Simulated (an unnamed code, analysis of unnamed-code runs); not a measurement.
**A hop of F in Rb2SiAs2 (Ibam), charge −1**

Wanted: path and barrier of a jump of F in Rb2SiAs2 (Ibam) at charge −1. The case: F_i hop between interstitial places, in a cell of 40 host atoms with 1 F put in.

Calculated with the unnamed code; plane-wave PAW DFT, PBEsol; nudged elastic band between two relaxed defect structures at fixed charge in a uniform background.

## (1) The structure

The cell holds 41 atoms: 16 Rb, 8 Si, 16 As and 1 F. Cell: a = 15.135 Å, b = 9.633 Å, c = 15.513 Å, α = 69.6°, β = 36.6°, γ = 73.8°. It derives from Rb2SiAs2 (space group Ibam). Nearest the centre at fractional (0.000, 0.000, 0.000): F41 at 1.59 Å, Rb13 at 2.31 Å, Rb12 at 2.31 Å, As40 at 2.79 Å, As33 at 2.79 Å, Rb6 at 3.93 Å, Rb3 at 3.93 Å, Rb1 at 3.93 Å. The cell carries charge −1.

The cell's shortest repeat is 9.6 Å.

## (2) Relaxation of the start point, charge −1

The ends come first: from an unrelaxed start the top is counted from too high an energy, and the barrier comes out too low. Small random displacements break the symmetry of the ideal sites, so that the defect can distort if it gains by it. The charge of −1 is set by the electron count, and a uniform background keeps the cell neutral.

Contents of qm1.start/input.yaml:

```yaml
crystal:
  lattice:
    - [0.0, 13.72846988, 6.37153979]
    - [7.22477582, 0.0, 6.37153979]
    - [7.22477582, 13.72846988, 0.0]
  atoms:
    - { symbol: Rb, position: [0.2390505, 0.2609495, 0.90473585] }
    - { symbol: Rb, position: [0.4890505, 0.5109495, 0.15473585] }
    - { symbol: Rb, position: [0.7390505, 0.7609495, 0.40473585] }
    - { symbol: Rb, position: [0.9890505, 0.0109495, 0.65473585] }
    - { symbol: Rb, position: [0.0109495, 0.9890505, 0.34526415] }
    - { symbol: Rb, position: [0.2609495, 0.2390505, 0.59526415] }
    - { symbol: Rb, position: [0.5109495, 0.4890505, 0.84526415] }
    - { symbol: Rb, position: [0.7609495, 0.7390505, 0.09526415] }
    - { symbol: Rb, position: [0.09526415, 0.40473585, 0.2609495] }
    - { symbol: Rb, position: [0.34526415, 0.65473585, 0.5109495] }
    - { symbol: Rb, position: [0.59526415, 0.90473585, 0.7609495] }
    - { symbol: Rb, position: [0.84526415, 0.15473585, 0.0109495] }
    - { symbol: Rb, position: [0.15473585, 0.84526415, 0.9890505] }
    - { symbol: Rb, position: [0.40473585, 0.09526415, 0.2390505] }
    - { symbol: Rb, position: [0.65473585, 0.34526415, 0.4890505] }
    - { symbol: Rb, position: [0.90473585, 0.59526415, 0.7390505] }
    - { symbol: Si, position: [0.125, 0.625, 0.375] }
    - { symbol: Si, position: [0.375, 0.875, 0.625] }
    - { symbol: Si, position: [0.625, 0.125, 0.875] }
    - { symbol: Si, position: [0.875, 0.375, 0.125] }
    - { symbol: Si, position: [0.125, 0.625, 0.875] }
    - { symbol: Si, position: [0.375, 0.875, 0.125] }
    - { symbol: Si, position: [0.625, 0.125, 0.375] }
    - { symbol: Si, position: [0.875, 0.375, 0.625] }
    - { symbol: As, position: [0.03150065, 0.46849935, 0.87062094] }
    - { symbol: As, position: [0.28150065, 0.71849935, 0.12062094] }
    - { symbol: As, position: [0.53150065, 0.96849935, 0.37062094] }
    - { symbol: As, position: [0.78150065, 0.21849935, 0.62062094] }
    - { symbol: As, position: [0.21849935, 0.78150065, 0.37937906] }
    - { symbol: As, position: [0.46849935, 0.03150065, 0.62937906] }
    - { symbol: As, position: [0.71849935, 0.28150065, 0.87937906] }
    - { symbol: As, position: [0.96849935, 0.53150065, 0.12937906] }
    - { symbol: As, position: [0.12062094, 0.87937906, 0.78150065] }
    - { symbol: As, position: [0.37062094, 0.12937906, 0.03150065] }
    - { symbol: As, position: [0.62062094, 0.37937906, 0.28150065] }
    - { symbol: As, position: [0.87062094, 0.62937906, 0.53150065] }
    - { symbol: As, position: [0.12937906, 0.37062094, 0.46849935] }
    - { symbol: As, position: [0.37937906, 0.62062094, 0.71849935] }
    - { symbol: As, position: [0.62937906, 0.87062094, 0.96849935] }
    - { symbol: As, position: [0.87937906, 0.12062094, 0.21849935] }
    - { symbol: F, position: [0.875, 0.875, 0.125] }
total_charge: -1
basis:
  ecutwfc: 420
  xc_grid: 2
hamiltonian:
  xc: pbesol
kpoints:
  mp_grid: { grid: [1, 1, 1] }
scf:
  occupations: { method: fixed }
  max_iter: 150
output:
  forces: true
relax:
  f_tol: 0.015
  max_steps: 70
  random_displacement: { amplitude: 0.03, seed: 7705 }
```

The run is started by

```console
$ dft run input.yaml --threads 4 --pin off --max-ram 7536MiB --backend cpu --events-out ev --progress --plain --runs-dir out
```

Numbers of over 12 decimals in the logs are rounded to 6 here.

The log of the run:

```text
[... repeated set-up lines and file paths are left out, and long positions are rounded to six places ...]
The last accepted step is kept in <dir> (removed where the run ends without a failure and the disk answers)
Engine: dft, x86_64-unknown-linux-gnu
Pseudopotentials: kind: paw
Pseudopotential: Rb, paw, valence charge 9, recommended cutoff 420 eV (normal), Rb.paw
Pseudopotential: Si, paw, valence charge 4, recommended cutoff 420 eV (normal), Si.paw
Pseudopotential: As, paw, valence charge 15, recommended cutoff 420 eV (normal), As.paw
Pseudopotential: F, paw, valence charge 7, recommended cutoff 420 eV (normal), F.paw
Functional definition: PBEsol
  exchange = pbesol_x
  correlation = pbesol_c
Crystal: 41 atoms, lattice volume = 1263.924 Å³
Basis set: ecut = 420 eV, 24677 PW (Γ), exchange–correlation on 216×144×216 points (8 copies of the dense FFT grid, shifted against one another)
Bands: 255, of which v1, the nominal top of the filled ones, is band 212 counted from 1 (211 counted from 0)
Symmetry: 1 space group operations
k-points: 1
Non-local potential: Rb, projectors of the file, l = 0: 3, l = 1: 2, l = 2: 2
Non-local potential: Si, projectors of the file, l = 0: 2, l = 1: 2, l = 2: 2
Non-local potential: As, projectors of the file, l = 0: 2, l = 1: 2, l = 2: 3, l = 3: 1
Non-local potential: F, projectors of the file, l = 0: 2, l = 1: 2, l = 2: 1
PAW form: soft (Blöchl's): semilocal exchange-correlation on the pseudo side does not see the compensation charge
PAW frozen core: Rb, regenerated for the run's functional, and the local potential with it (the file was generated under x = pbe(κ = 0.804, μ = 0.219515), c = pbe(β = 0.066725))
PAW frozen core: Si, regenerated for the run's functional, and the local potential with it (the file was generated under x = pbe(κ = 0.804, μ = 0.219515), c = pbe(β = 0.066725))
PAW frozen core: As, regenerated for the run's functional, and the local potential with it (the file was generated under x = pbe(κ = 0.804, μ = 0.219515), c = pbe(β = 0.066725))
PAW frozen core: F, regenerated for the run's functional, and the local potential with it (the file was generated under x = pbe(κ = 0.804, μ = 0.219515), c = pbe(β = 0.066725))
PAW one-centre angular grid: Rb, 110 points (default); XC on 64 Gauss nodes
PAW one-centre angular grid: Si, 110 points (default); XC on 64 Gauss nodes
PAW one-centre angular grid: As, 590 points (default); XC on 64 Gauss nodes
PAW one-centre angular grid: F, 110 points (default); XC on 64 Gauss nodes
Initial density: superposition of atomic densities (neutral atoms scaled as one to the charged cell's electrons: chi_scale 0, normalization atom), corrected by the library's trained network
Initial wavefunctions: pseudopotential atomic-orbital guess
Functional: x = pbesol(κ = 0.804, μ = 0.123457), c = pbesol(β = 0.046)
SCF iter   1: F=—  HF=-134263.247023 eV  |F-HF|=—  |Δ(HF+E_count)|=         —  Δρ=5.28e-3  dr2=5.67e-1  ethr=1.77e-3  ⟨swp⟩=5.0  Hψ=817  notcnv=0  defer=40
preconditioner: auto → Resta (q_TF=auto, 2.274 Å⁻¹)  ε∞=3.3  [insulator: Δε(μ)=0.825 eV  Ē_g=10.366 eV  n_scr=264 (ndim 8)  ℏωp=15.8 eV  f_vac=0.101  ε∞_Penn≈3.3]
SCF iter   2: F=—  HF=-134263.073981 eV  |F-HF|=—  |Δ(HF+E_count)|=   1.73e-1  Δρ=2.39e-3  dr2=1.08e-1  ethr=1.34e-4  ⟨swp⟩=3.0  Hψ=403  notcnv=0  defer=41
SCF iter   3: F=—  HF=-134263.039764 eV  |F-HF|=—  |Δ(HF+E_count)|=   3.42e-2  Δρ=1.66e-3  dr2=3.11e-2  ethr=2.55e-5  ⟨swp⟩=3.0  Hψ=338  notcnv=0  defer=41
SCF iter   4: F=—  HF=-134263.031933 eV  |F-HF|=—  |Δ(HF+E_count)|=   7.83e-3  Δρ=4.19e-4  dr2=2.95e-3  ethr=7.32e-6  ⟨swp⟩=2.0  Hψ=401  notcnv=0  defer=41
SCF iter   5: F=—  HF=-134263.033180 eV  |F-HF|=—  |Δ(HF+E_count)|=   1.25e-3  Δρ=1.64e-4  dr2=4.98e-4  ethr=6.96e-7  ⟨swp⟩=2.0  Hψ=335  notcnv=0  defer=41
SCF iter   6: F=—  HF=-134263.033317 eV  |F-HF|=—  |Δ(HF+E_count)|=   1.37e-4  Δρ=4.94e-5  dr2=5.07e-5  ethr=1.17e-7  ⟨swp⟩=2.0  Hψ=388  notcnv=0  defer=41
SCF iter   7: F=—  HF=-134263.033346 eV  |F-HF|=—  |Δ(HF+E_count)|=   2.87e-5  Δρ=1.81e-5  dr2=9.42e-6  ethr=1.20e-8  ⟨swp⟩=2.0  Hψ=430  notcnv=0  defer=41
SCF iter   8: F=-134263.033349 eV  HF=-134263.033349 eV  |F-HF|=5.94e-7  |Δ(HF+E_count)|=   3.34e-6  Δρ=5.78e-6  dr2=1.54e-6  ethr=1.33e-9  ⟨swp⟩=4.0  Hψ=732  notcnv=0
SCF 1 converged in 8 iterations: F = -134263.033349 eV  dr2 = 1.54e-6
  greatest PAW one-centre occupation: 0.999 electrons in one spin orbital (limit 2), on the As atom at site 32 (counted from 0), in its partial waves of l = 2
relax step   1: F+E_penalty+E_count = -134263.03334863 eV  Δ(F+E_penalty+E_count) = +0.000e0 eV  max|allowed force component| = 6.654e-1 eV/Å  Δτ_max = 0.0000 Å  (8 SCF iters, dr2 threshold 5.63e-6 eV, accepted)
[... the SCF cycles and remarks between the steps are left out from here to the last step ...]
relax step   2: F+E_penalty+E_count = -134263.50806275 eV  Δ(F+E_penalty+E_count) = -4.747e-1 eV  max|allowed force component| = 1.785e-1 eV/Å  Δτ_max = 0.1977 Å  (6 SCF iters, dr2 threshold 2.77e-5 eV, accepted)
relax step   3: F+E_penalty+E_count = -134263.57515601 eV  Δ(F+E_penalty+E_count) = -6.709e-2 eV  max|allowed force component| = 2.169e-1 eV/Å  Δτ_max = 0.1947 Å  (8 SCF iters, dr2 threshold 1.99e-6 eV, accepted)
relax step   4: F+E_penalty+E_count = -134263.62312563 eV  Δ(F+E_penalty+E_count) = -4.797e-2 eV  max|allowed force component| = 4.973e-2 eV/Å  Δτ_max = 0.0886 Å  (7 SCF iters, dr2 threshold 3.38e-6 eV, accepted)
relax step   5: F+E_penalty+E_count = -134263.62868309 eV  Δ(F+E_penalty+E_count) = -5.557e-3 eV  max|allowed force component| = 1.778e-2 eV/Å  Δτ_max = 0.0258 Å  (8 SCF iters, accepted)
SCF iter   1: F=—  HF=-134263.628383 eV  |F-HF|=—  |Δ(HF+E_count)|=         —  Δρ=3.12e-4  dr2=1.44e-3  ethr=4.16e-6  ⟨swp⟩=3.0  Hψ=410  notcnv=0  defer=41
SCF iter   2: F=—  HF=-134263.627994 eV  |F-HF|=—  |Δ(HF+E_count)|=   3.89e-4  Δρ=1.49e-4  dr2=2.34e-4  ethr=3.39e-7  ⟨swp⟩=2.0  Hψ=431  notcnv=0  defer=40
SCF iter   3: F=—  HF=-134263.627931 eV  |F-HF|=—  |Δ(HF+E_count)|=   6.26e-5  Δρ=4.35e-5  dr2=5.30e-5  ethr=5.51e-8  ⟨swp⟩=2.0  Hψ=389  notcnv=0  defer=37
SCF iter   4: F=—  HF=-134263.629175 eV  |F-HF|=—  |Δ(HF+E_count)|=   1.24e-3  Δρ=1.63e-5  dr2=7.67e-6  ethr=1.25e-8  ⟨swp⟩=2.0  Hψ=334  notcnv=0  defer=37
SCF iter   5: F=—  HF=-134263.629174 eV  |F-HF|=—  |Δ(HF+E_count)|=   2.31e-7  Δρ=5.32e-6  dr2=5.70e-7  ethr=1.81e-9  ⟨swp⟩=2.0  Hψ=262  notcnv=0  defer=37
SCF iter   6: F=-134263.629174 eV  HF=-134263.629174 eV  |F-HF|=1.31e-8  |Δ(HF+E_count)|=   9.83e-8  Δρ=2.22e-6  dr2=8.98e-8  ethr=2.36e-11  ⟨swp⟩=5.0  Hψ=801  notcnv=0
SCF 6 converged in 6 iterations: F = -134263.629174 eV  dr2 = 8.98e-8
relax step   6: F+E_penalty+E_count = -134263.62917448 eV  Δ(F+E_penalty+E_count) = -4.914e-4 eV  max|allowed force component| = 5.457e-3 eV/Å  Δτ_max = 0.0085 Å  (6 SCF iters, accepted)
SCF converged after 6 iterations
Free energy (F): -134263.629174 eV
Harris-Foulkes:  -134263.629174 eV  (|F-HF|=1.31e-8)
Internal energy: -134263.629174 eV  (E = F + TS)
E sigma→0 (E₀):  -134263.629174 eV
Fermi energy:    6.123308 eV
--- Per-component energies (eV) ---
  E_band       = -5633.163951
  E_kinetic    = 5303.512294
  E_local      = -47183.066525  (includes V_loc(G=0)·N_el)
  E_nonlocal   = -7623.645075
  E_hartree    = 22411.583976
  E_xc         = -3864.928568
  E_vxc        = -3953.413631  (∫ρ·V_xc dr)
  E_paw        = -73980.919748  (= ΣΔE_a)
  E_vpaw       = 3000.271645  (= ΣTr[D̂ρ^β])
  E_aug_tail   = 0.002188  (compensation charges beyond the density's cutoff)
  E_ewald      = -29343.904236
  E_core_change = 17.736519  (= ΣΔE_core)
  E_smearing   = -0.000000  (= −TS)
  E_closure    = -0.000000  (closes the sum)
  E_deformation_potential = -12.034413  (in the stress; not in F)
  Σ components = -134263.629174   (vs F -134263.629174, Δ=0.00e0)
--- Forces (eV/Å), atoms counted from 1 ---
  atom   1  Rb    -0.00111718     0.00036421    -0.00011318
  atom   2  Rb    -0.00027742     0.00022225    -0.00004814
  atom   3  Rb    -0.00069815     0.00502105     0.00096512
  [... 2 atoms left out ...]
  atom   6  Rb     0.00075632    -0.00092700     0.00034005
  [... 1 atom left out ...]
  atom   8  Rb     0.00124751    -0.00464159     0.00158992
  [... 3 atoms left out ...]
  atom  12  Rb    -0.00099902    -0.00475048    -0.00179489
  atom  13  Rb     0.00080711     0.00439970    -0.00143449
  [... 7 atoms left out ...]
  atom  21  Si    -0.00122720    -0.00146046     0.00065249
  [... 11 atoms left out ...]
  atom  33  As    -0.00184638    -0.00021837     0.00545656
  [... 6 atoms left out ...]
  atom  40  As     0.00242929     0.00267536     0.00461552
  atom  41  F      0.00012974     0.00024551     0.00041612
  max |Σ_I F_I| component: 2.48e-5 eV/Å
--- Relaxed structure (6 steps of the walk, 6 accepted, 0 SCFs on fresh bases) ---
  F+E_penalty+E_count = -134263.62917448 eV   max|allowed force component| = 5.457e-3 eV/Å
  atoms:
    - { symbol: Rb, position: [0.243407, 0.252141, 0.902656] }
    - { symbol: Rb, position: [0.491962, 0.509194, 0.156524] }
    - { symbol: Rb, position: [0.742194, 0.767803, 0.384047] }
    [... 2 atoms left out ...]
    - { symbol: Rb, position: [0.252500, 0.243010, 0.601357] }
    [... 1 atom left out ...]
    - { symbol: Rb, position: [0.768191, 0.741777, 0.105372] }
    [... 3 atoms left out ...]
    - { symbol: Rb, position: [0.855582, 0.133830, 0.018018] }
    - { symbol: Rb, position: [0.134217, 0.855170, 0.992071] }
    [... 7 atoms left out ...]
    - { symbol: Si, position: [0.132758, 0.616927, 0.867204] }
    [... 11 atoms left out ...]
    - { symbol: As, position: [0.127290, 0.865840, 0.765534] }
    [... 6 atoms left out ...]
    - { symbol: As, position: [0.866265, 0.126915, 0.240753] }
    - { symbol: F, position: [0.875042, 0.874621, 0.124868] }
```

The job ended after 13 s (4 threads of AMD EPYC 9R45, shared host; peak memory 1.6 GiB; 48 s of CPU time).

Step by step:

| step | energy less that of the first step (eV) | largest force component (eV/Å) |
| --- | --- | --- |
| 1 | 0.0000 | 0.6654 |
| 2 | -0.4747 | 0.1785 |
| 3 | -0.5418 | 0.2169 |
| 4 | -0.5898 | 0.0497 |
| 5 | -0.5953 | 0.0178 |
| 6 | -0.5958 | 0.0055 |

The atoms that moved most (Å, from the sites as typed, ahead of the random displacement, the mean shift of all atoms taken out):

| atom | dx | dy | dz | length |
| --- | --- | --- | --- | --- |
| Rb3 | -0.097 | -0.240 | 0.065 | 0.267 |
| Rb13 | 0.097 | -0.239 | -0.066 | 0.267 |
| Rb12 | -0.097 | 0.239 | -0.066 | 0.266 |
| Rb8 | 0.096 | 0.239 | 0.065 | 0.266 |
| As33 | -0.210 | -0.127 | -0.042 | 0.249 |
| As40 | 0.210 | 0.126 | -0.042 | 0.248 |
| As27 | 0.210 | -0.126 | 0.041 | 0.248 |
| As32 | -0.210 | 0.126 | 0.041 | 0.248 |

Neighbours of F41 at the end:

| atom | distance (Å) |
| --- | --- |
| Rb3 | 2.560 |
| Rb12 | 2.560 |
| Rb8 | 2.560 |
| Rb13 | 2.560 |
| As33 | 3.412 |
| As32 | 3.412 |
| As27 | 3.412 |
| As40 | 3.413 |

Read from the output:

| Item | Value |
| --- | --- |
| free energy | -134263.6292 eV |
| r.m.s. move of the farther half of the atoms | 0.04482 Å |
| largest move from the ideal geometry of this structure, a common shift of the far atoms taken out | 0.2669 Å |

The relaxation gained 0.596 eV and ended with a largest force component of 0.0055 eV/Å.

## (3) Relaxation of the end point, charge −1

The end point is relaxed in the same cell and settings, so that the two energies compare. Atoms more than 3.2 Å from the middle of the hop start where the first relaxation left them, the nearer ones on or close to their ideal places, with small random displacements.

Contents of qm1.end/input.yaml:

```yaml
crystal:
  lattice:
    - [0.0, 13.72846988, 6.37153979]
    - [7.22477582, 0.0, 6.37153979]
    - [7.22477582, 13.72846988, 0.0]
  atoms:
    - { symbol: Rb, position: [0.24305548, 0.2522169, 0.90305171] }
    - { symbol: Rb, position: [0.49160996, 0.50926965, 0.15691966] }
    - { symbol: Rb, position: [0.74184174, 0.767879, 0.38444294] }
[... 2 atom lines left out ...]
    - { symbol: Rb, position: [0.25214858, 0.24308562, 0.60175344] }
[... 1 atom line left out ...]
    - { symbol: Rb, position: [0.76783879, 0.74185271, 0.10576815] }
[... 3 atom lines left out ...]
    - { symbol: Rb, position: [0.84526415, 0.15473585, 0.0109495] }
    - { symbol: Rb, position: [0.15473585, 0.84526415, 0.9890505] }
[... 4 atom lines left out ...]
    - { symbol: Si, position: [0.37224021, 0.87716326, 0.62295459] }
[... 1 atom line left out ...]
    - { symbol: Si, position: [0.87710486, 0.37231826, 0.12765751] }
    - { symbol: Si, position: [0.13240585, 0.61700326, 0.86759972] }
[... 11 atom lines left out ...]
    - { symbol: As, position: [0.12062094, 0.87937906, 0.78150065] }
[... 6 atom lines left out ...]
    - { symbol: As, position: [0.87937906, 0.12062094, 0.21849935] }
    - { symbol: F, position: [1.125, 1.125, -0.125] }
total_charge: -1
basis:
  ecutwfc: 420
  xc_grid: 2
hamiltonian:
  xc: pbesol
kpoints:
  mp_grid: { grid: [1, 1, 1] }
scf:
  occupations: { method: fixed }
  max_iter: 150
output:
  forces: true
relax:
  f_tol: 0.015
  max_steps: 70
  random_displacement: { amplitude: 0.01, seed: 7705 }
```

The log of the run:

```text
[...]
Crystal: 41 atoms, lattice volume = 1263.924 Å³
Basis set: ecut = 420 eV, 24677 PW (Γ), exchange–correlation on 216×144×216 points (8 copies of the dense FFT grid, shifted against one another)
Bands: 255, of which v1, the nominal top of the filled ones, is band 212 counted from 1 (211 counted from 0)
Symmetry: 1 space group operations
k-points: 1
[...]
SCF iter   1: F=—  HF=-134263.100135 eV  |F-HF|=—  |Δ(HF+E_count)|=         —  Δρ=5.30e-3  dr2=5.40e-1  ethr=1.77e-3  ⟨swp⟩=5.0  Hψ=814  notcnv=0  defer=40
[...]
SCF iter   8: F=-134262.898001 eV  HF=-134262.898001 eV  |F-HF|=2.75e-7  |Δ(HF+E_count)|=   2.04e-6  Δρ=4.45e-6  dr2=4.82e-7  ethr=1.33e-9  ⟨swp⟩=4.0  Hψ=728  notcnv=0
SCF 1 converged in 8 iterations: F = -134262.898001 eV  dr2 = 4.82e-7
[...]
atom  40  As     0.00519544     0.00038809     0.00101094
  atom  41  F      0.00159089     0.00045846     0.00199806
  max |Σ_I F_I| component: 2.50e-5 eV/Å
--- Relaxed structure (6 steps of the walk, 6 accepted, 0 SCFs on fresh bases) ---
  F+E_penalty+E_count = -134263.62904986 eV   max|allowed force component| = 8.355e-3 eV/Å
  atoms:
    - { symbol: Rb, position: [0.232108, 0.257654, 0.894362] }
    - { symbol: Rb, position: [0.490700, 0.508131, 0.158077] }
    - { symbol: Rb, position: [0.747703, 0.756900, 0.397840] }
    [... 2 atoms left out ...]
    - { symbol: Rb, position: [0.257678, 0.232154, 0.616016] }
    [... 1 atom left out ...]
    - { symbol: Rb, position: [0.756676, 0.747604, 0.097765] }
    [... 3 atoms left out ...]
    - { symbol: Rb, position: [0.866185, 0.145010, 0.007295] }
    - { symbol: Rb, position: [0.145304, 0.865837, 0.981405] }
    [... 4 atoms left out ...]
    - { symbol: Si, position: [0.382919, 0.867520, 0.616872] }
    [... 14 atoms left out ...]
    - { symbol: As, position: [0.133790, 0.872762, 0.759194] }
    [... 6 atoms left out ...]
    - { symbol: As, position: [0.872759, 0.133700, 0.234127] }
    - { symbol: F, position: [1.125128, 1.124833, -0.125007] }
[key lines of the parts left out:]
SCF converged after 8 iterations
Free energy (F): -134263.629050 eV
Fermi energy:    6.124643 eV
```

Run time: 13 s. Hardware: 4 threads; peak memory 1.6 GiB; 49 s of CPU time.

Step by step:

| step | energy less that of the first step (eV) | largest force component (eV/Å) |
| --- | --- | --- |
| 1 | 0.0000 | 0.6836 |
| 2 | -0.5353 | 0.2321 |
| 3 | -0.6590 | 0.2227 |
| 4 | -0.6884 | 0.2138 |
| 5 | -0.7277 | 0.0554 |
| 6 | -0.7310 | 0.0084 |

The atoms that moved most (Å, from the sites as typed, ahead of the random displacement):

| atom | dx | dy | dz | length |
| --- | --- | --- | --- | --- |
| As25 | 0.292 | -0.164 | 0.024 | 0.335 |
| As30 | -0.290 | 0.163 | 0.024 | 0.334 |
| As32 | 0.286 | -0.159 | 0.025 | 0.328 |
| As27 | -0.285 | 0.157 | 0.025 | 0.326 |
| Rb6 | 0.025 | 0.272 | -0.034 | 0.275 |
| Rb1 | -0.022 | -0.269 | -0.035 | 0.272 |
| Rb3 | 0.019 | 0.265 | -0.032 | 0.267 |
| Rb12 | -0.096 | 0.237 | 0.072 | 0.266 |

Neighbours of F41 at the end:

| atom | distance (Å) |
| --- | --- |
| Rb6 | 2.559 |
| Rb12 | 2.559 |
| Rb13 | 2.559 |
| Rb1 | 2.560 |
| As40 | 3.409 |
| As33 | 3.411 |
| As30 | 3.412 |
| As25 | 3.416 |

Read from the output:

| Item | Value |
| --- | --- |
| free energy | -134263.6290 eV |
| r.m.s. move of the farther half of the atoms | 0.04442 Å |
| largest move from the ideal geometry of this structure, a common shift of the far atoms taken out | 0.2692 Å |

The relaxation gained 0.731 eV and ended with a largest force component of 0.0084 eV/Å. The end lies within 1 meV of the start.

(Part 1 of 3 ends here.)

[Logs are printed without paths, hosts, clocks, repeated set-up lines and the standing remarks that a program may print on its own settings, such as how far it seeks lower states.]

[Hosts, paths, dates, database ids (printed as entryN), source tags and the programs' standing remarks are cut or masked in the printed files.]
